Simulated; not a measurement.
# H_i (10-fold void) in C (Fd-3m), charge −1, part 2 of 2

How does the lattice of C (Fd-3m) respond to H_i (10-fold void) at charge −1, and which states lie at the filling edge? The model is a cell of 128 host atoms with 1 H put in.

Plane-wave PAW DFT, PBEsol; relaxation and single points of a defect supercell at fixed charge in a uniform background.

So far: The starting structure; Relaxation, PBEsol.

**3. Levels and charges at this geometry**

Level of this step: plane-wave PAW DFT, PBEsol; single point of a charged defect supercell on the structure relaxed with PBEsol.

The relaxed structure is kept and the sampling changed to a 2×2×2 shifted mesh. This run also reports how far each state near the gap is spread.

The sampling is now a 2×2×2 shifted mesh.

Contents of qm1.point/input.yaml:

```yaml
crystal:
  checkpoint: "../qm1.relax.run"
  host: checkpoint
total_charge: -1
basis:
  ecutwfc: 420
  xc_grid: 2
hamiltonian:
  xc: pbesol
kpoints:
  mp_grid: { grid: [2, 2, 2], shift: [0.5, 0.5, 0.5] }
scf:
  occupations: { method: fermi_dirac, width: 0.01 }
  max_iter: 80
output:
  forces: true
  eigenvalues: true
  charged_corrections:
    epsilon: 5.87
    static_epsilon: 5.87
    defect_position: [0.1875, 0.6875, 0.6875]
  eigenstates: { localisation: true }
  populations: true
  band_densities: [{ bands: [v1, v1] }, { bands: [c1, c1] }]
  write_density: true
  write_potential: true
  volumetric_format: npy
  elf: true
checkpoint:
  read: "../qm1.relax.run"
  write: "../qm1.point.run"
  compress: false
  write_wavefunctions: false
  write_every: 100000
```

On the command line:

```
dft run input.yaml --threads 8 --pin off --max-ram 22609MiB --backend cpu --events-out ev --progress --plain --runs-dir out
```

Numbers of over 12 decimals in the logs are rounded to 6 here.

What it wrote:

```text
[...]
crystal.checkpoint: the structure is that of <dir>, a `relax` run, at its step 9: its result, under pbesol at a charge of -1 e; 129 atoms read, 0 with a starting moment; crystal.structure_sha256 for this input is
[...]
Crystal: 129 atoms, lattice volume = 718.125 Å³
Basis set: ecut = 420 eV, 14163 PW (Γ), exchange–correlation on 144×144×144 points (8 copies of the dense FFT grid, shifted against one another)
Bands: 386, of which v1, the nominal top of the filled ones, is band 257 counted from 1 (256 counted from 0)
Symmetry: 1 space group operations
[...]
k-points: 4 of 8 (time reversal used)
[...]
SCF iter   6: F=-31566.416175 eV  HF=-31566.416175 eV  |F-HF|=7.19e-9  |Δ(HF+E_count)|=   1.71e-8  Δρ=1.84e-6  dr2=2.18e-8  ethr=1.95e-11  ⟨swp⟩=14.0  Hψ=9863  notcnv=0
SCF 1 converged in 6 iterations: F = -31566.416175 eV  dr2 = 2.18e-8
[...]
SCF converged after 6 iterations
Free energy (F): -31566.416175 eV
[...]
Internal energy: -31566.416175 eV  (E = F + TS)
E sigma→0 (E₀):  -31566.416175 eV
Fermi energy:    17.282551 eV
[...]
--- Forces (eV/Å), atoms counted from 1 ---
  atom   1  C      0.04771953     0.03792750     0.03753528
  atom   2  C     -0.04783663    -0.03349167    -0.03132781
  [... 21 atoms left out ...]
  atom  24  C     -0.08277068    -0.08262225    -0.20836330
  [... 5 atoms left out ...]
  atom  30  C     -0.08521568    -0.21782731    -0.08662874
  atom  31  C      0.16208340    -0.05951576    -0.07106203
  atom  32  C      0.00848601     0.02327917     0.01310080
  [... 21 atoms left out ...]
  atom  54  C     -0.21775413    -0.08467458    -0.08657736
  atom  55  C     -0.05983209     0.16271107    -0.07115253
  atom  56  C      0.02130549     0.00896425     0.01475446
  [... 4 atoms left out ...]
  atom  61  C     -0.06403325    -0.06212351     0.15469453
  [... 1 atom left out ...]
  atom  63  C      0.03914221     0.04049322     0.03224306
  [... 65 atoms left out ...]
  atom 129  H      0.08682127     0.09550917     0.07686023
  max |Σ_I F_I| component: 2.18e-6 eV/Å
--- Charged-cell corrections in eV (Makov–Payne, q = -1.000 e, ε = 5.870) ---
[...]
E_corr1          = +0.395600  (monopole, q²α_M/2εL)
[...]
--- Band table (eV) ---
[...]
[... further k-points left out ...]
--- Löwdin populations: 129 sites ---
  site symbol       q [e]
     0      C      3.9924
     1      C      3.9933
  [... 21 atoms left out ...]
    23      C      3.9986
  [... 5 atoms left out ...]
    29      C      3.9986
    30      C      4.0091
    31      C      3.9983
  [... 21 atoms left out ...]
    53      C      3.9984
    54      C      4.0086
    55      C      3.9981
  [... 4 atoms left out ...]
    60      C      4.0085
  [... 1 atom left out ...]
    62      C      4.0044
  [... 65 atoms left out ...]
   128      H      0.9799
  spilling = 0.003384 (of n_electrons = 514.000000)
--- Band densities, each state counted as filled ---
  window                                       electrons  max residual (eV)  cut levels
  bands: [v1, v1]                               2.000000             1.6e-9           0
  bands: [c1, c1]                               2.000000             1.6e-4           1
```

Wall time 76 s (8 threads of Arm Neoverse V2, shared host); peak memory 5.3 GiB.

Under PBEsol at a 2×2×2 shifted mesh the largest force component on this structure is 0.25 eV/Å, so it isn't at rest in these settings.

From eigenstates.tsv, first k-point; energies on the run's zero. The participation number counts the atoms that a state is spread over, of 129; bands count from 0.

| spin | band | energy (eV) | occupation | participation | largest share on | share |
| --- | --- | --- | --- | --- | --- | --- |
| both | 251 | 12.271 | 2.00 | 122.8 | C61 | 0.02 |
| both | 252 | 12.274 | 2.00 | 122.2 | C31 | 0.02 |
| both | 253 | 12.787 | 2.00 | 124.8 | C63 | 0.01 |
| both | 254 | 13.306 | 2.00 | 125.1 | C61 | 0.01 |
| both | 255 | 13.308 | 2.00 | 124.8 | C31 | 0.01 |
| both | 256 | 16.465 | 2.00 | 11.2 | H129 | 0.27 |
| both | 257 | 18.016 | 0.00 | 124.6 | C12 | 0.01 |
| both | 258 | 18.016 | 0.00 | 124.5 | C108 | 0.01 |
| both | 259 | 18.035 | 0.00 | 124.1 | C108 | 0.01 |
| both | 260 | 18.080 | 0.00 | 120.2 | C98 | 0.01 |
| both | 261 | 18.080 | 0.00 | 120.2 | C68 | 0.01 |

Under PBEsol at the first k-point of a 2×2×2 shifted mesh, the highest filled state is spread over 11 of 129 atoms, and the lowest empty one, 1.55 eV above it, is spread over 125 of 129 atoms.

Valence electrons by atom (Löwdin), nearest atoms first, with the excess over far atoms of the same element, which can also hold differences between inequivalent host sites (the log counts sites from 0):

| atom | distance from the centre (Å) | electrons | excess |
| --- | --- | --- | --- |
| H129 | 0.02 | 0.980 | - |
| C31 | 1.50 | 4.009 | 0.017 |
| C55 | 1.50 | 4.009 | 0.016 |
| C61 | 1.51 | 4.009 | 0.016 |
| C63 | 1.52 | 4.004 | 0.012 |
| C24 | 1.80 | 3.999 | 0.006 |
| C56 | 1.80 | 3.998 | 0.005 |
| C54 | 1.80 | 3.998 | 0.006 |

Smooth density of the highest filled band in the ac plane at fractional y = 0.688, through the centre, with atoms of H within 0.45 Å of it.

Ten steps, logarithmic in the rise over the least value, from '0' (0.0 Å⁻³) to '9' (1.1 Å⁻³), each cell a mean:
```
0000000000000000000000000000
0000000000000000000000000000
0000000000000000000000000000
1100011100000000000000000001
2001101210000000000000000001
2024552111000000000000000001
1026886301100000000000000001
1014898510100000000000000000
0001477520000000000000000000
0000034310000000000000000000
0000000000000000000000000000
0000011221100000000000000000
0000001111100000000000000000
0000000000000000000000000000
0000000000000000000000000000
0000000000000000000000000000
0000000000000000000000000000
0000000000000000000000000000
0000000000000000000000000000
0000000000000000000000000000
0000000000000000000000000000
0000000000000000000000000000
0000000000000000000000000000
0000000000000000000000000000
```
Columns run along a (10.1 Å), rows up along c (10.1 Å). Atoms in or near the plane, at fractional coordinates: H at (0.19, 0.69).

Smooth density of the lowest empty band in the ac plane at fractional y = 0.688, through the centre, with atoms of H within 0.45 Å of it.

Ten steps, logarithmic in the rise over the least value, from '_' (0.17 × 1e-3 Å⁻³) to '@' (5.91 × 1e-3 Å⁻³), each cell a mean:
```
%%@@@@##**##%%@@@@@@%%%%@@@@@@@@@@@@@@%%@@@@@@@@%%##**##
##%%%%%%##**####%%@@@@@@@@%%%%%%@@@@@@@@@@@@@@%%%%######
##%%%%%%%%##**++##%%@@@@@@%%######%%%%%%%%%%%%%%##**++**
##%%%%%%%%%%##****##%%@@@@@@##++**######%%%%####**++==++
%%@@%%####%%@@%%##**####@@@@%%++==++****##%%%%##++==--++
%%@@@@**==**%%@@%%##++**%%@@@@##**######%%%%%%%%##++--++
##@@@@##--::**%%@@%%****##%%@@@@%%%%%%%%%%@@@@@@%%##++++
**%%%%**--__..++##%%####****##%%%%%%%%%%%%%%%%%%##******
**######++++++==**%%%%%%##**++**%%%%%%%%%%########******
##########%%%%%%##%%%%%%%%%%##**##%%########++**##**++##
%%%%######%%@@@@@@%%%%%%%%@@@@##**##########++==++++++**
**%%####**##%%%%%%######%%@@@@##****##%%%%##**##********
************++++++++++**######**++##%%%%%%%%**##%%%%%%##
**++++++******==--====**##**++==++##%%%%%%##++++##%%%%%%
**++******####**++++****####**++**####%%%%##****####%%%%
##==**####%%%%%%****####%%@@%%##########%%%%##**##****##
##++==**##%%@@%%%%##%%%%@@@@@@%%%%####**%%%%####**++++**
######**##%%@@%%%%%%%%%%@@@@%%%%%%%%%%######%%%%######%%
%%######%%%%%%%%##%%%%%%@@@@%%##%%%%%%%%%%####%%%%%%%%%%
######%%%%%%%%##**##%%%%@@%%%%##**##%%%%%%######%%%%%%%%
######%%%%%%%%##****##%%@@@@%%##++**##%%%%%%############
****##%%%%%%%%##++++##%%@@@@@@##**++**##%%%%%%####******
####****##%%@@##====**%%@@@@@@######****##%%%%%%**++==++
%%@@%%++++%%@@@@%%####%%@@@@@@%%@@%%%%%%%%%%@@@@##++++##
```
Columns run along a (10.1 Å), rows up along c (10.1 Å). Atoms in or near the plane, at fractional coordinates: H at (0.19, 0.69).

Electrostatic potential energy in the ac plane at fractional y = 0.688, through the centre, with atoms of H within 0.45 Å of it. With pseudopotentials it is smooth inside the atoms' cores, unlike the true potential.

Ten even steps from '0' (-16 eV) to '9' (15 eV), each cell a mean:
```
6579999656899965699996579999
9999999998999998899999889999
9999999999999999999999999999
8999987899998778999877999998
2589984258998525899852589985
1058985116999611699961169996
6468437646999965699996579999
9889503888999998899999889999
9999976999999999999999999999
8999987789998889999877899987
2589984148998525899852589985
1169996116999611699961169996
6579999757999965699986468999
9889999999999998899999889999
9999999999999999999999999999
8999987899998889999878999987
1589984258998425899842589985
1169996116999611699961169996
6568999656899865699986468999
9889999988999998899999889999
9999999999999999999999999999
8999987899998788999878999987
2589984258998425899852589985
0169996116999611699961169996
```
Columns run along a (10.1 Å; values clipped at the 3rd and 97th percentile), rows up along c (10.1 Å). Atoms in or near the plane, at fractional coordinates: H at (0.19, 0.69).

**4. Results**

```yaml
charge: −1
total_moment: none, the run has no spin polarisation
energy_gained_in_the_first_finished_relaxation_of_this_state_as_set_up: 7.33 eV, from the start as set up
largest_displacement_from_the_places_given_at_the_start: 0.04 Å
neighbours_of_h129: C 1.49, C 1.50, C 1.50, C 1.55, C 1.79, C 1.79, C 1.79, C 1.82, C 1.82, C 1.82 Å
correction_by_place_levels_image_charge_and_alignment_pbesol: 0.31 eV
highest_filled_state_at_the_first_k_point: spread over 11 of 129 atoms
lowest_empty_state_at_the_first_k_point: 1.55 eV above it, spread over 125 of 129 atoms
```

What this shows: At charge −1 the cell relaxes by 7.33 eV from its start (a figure that depends in part on that start) in its first finished relaxation; after the last one (PBEsol) atoms stand up to 0.04 Å from the places given at the start; at the first k-point the highest filled state is spread over 11 of 129 atoms and the lowest empty one lies 1.55 eV above it. place-levels (PBEsol) holds charge −1 at 0 μB, and puts (0/−1) at 3.55 eV above the valence top, with a gap of 4.02 eV. The energy fell by 7.327 eV from the randomly displaced start; against the sites as typed, C31 ends farthest off, by 0.04 Å, once the mean shift is taken out. Against a neutral run at the same places, place-levels reads the difference in charge as narrow (1.40 Å where it is widest against the cell, wide from 1.42 Å); the carrier so read can be that of either run. Keep in mind: PBEsol makes the gap too small and tends to spread out bound carriers; force components of up to 0.25 eV/Å remain in a run at the final settings.

[Logs are printed without paths, hosts, clocks, repeated set-up lines and the standing remarks that a program may print on its own settings, such as how far it seeks lower states.]

[Hosts, paths, dates, database ids (printed as entryN), source tags and the programs' standing remarks are cut or masked in the printed files.]

[A defect's name tells the site on which it was built; relaxed atoms can leave that site.]

[For some hosts the program warned that the k-mesh of the response run may be too coarse for force constants and the static dielectric constant; such warnings are not shown here.]
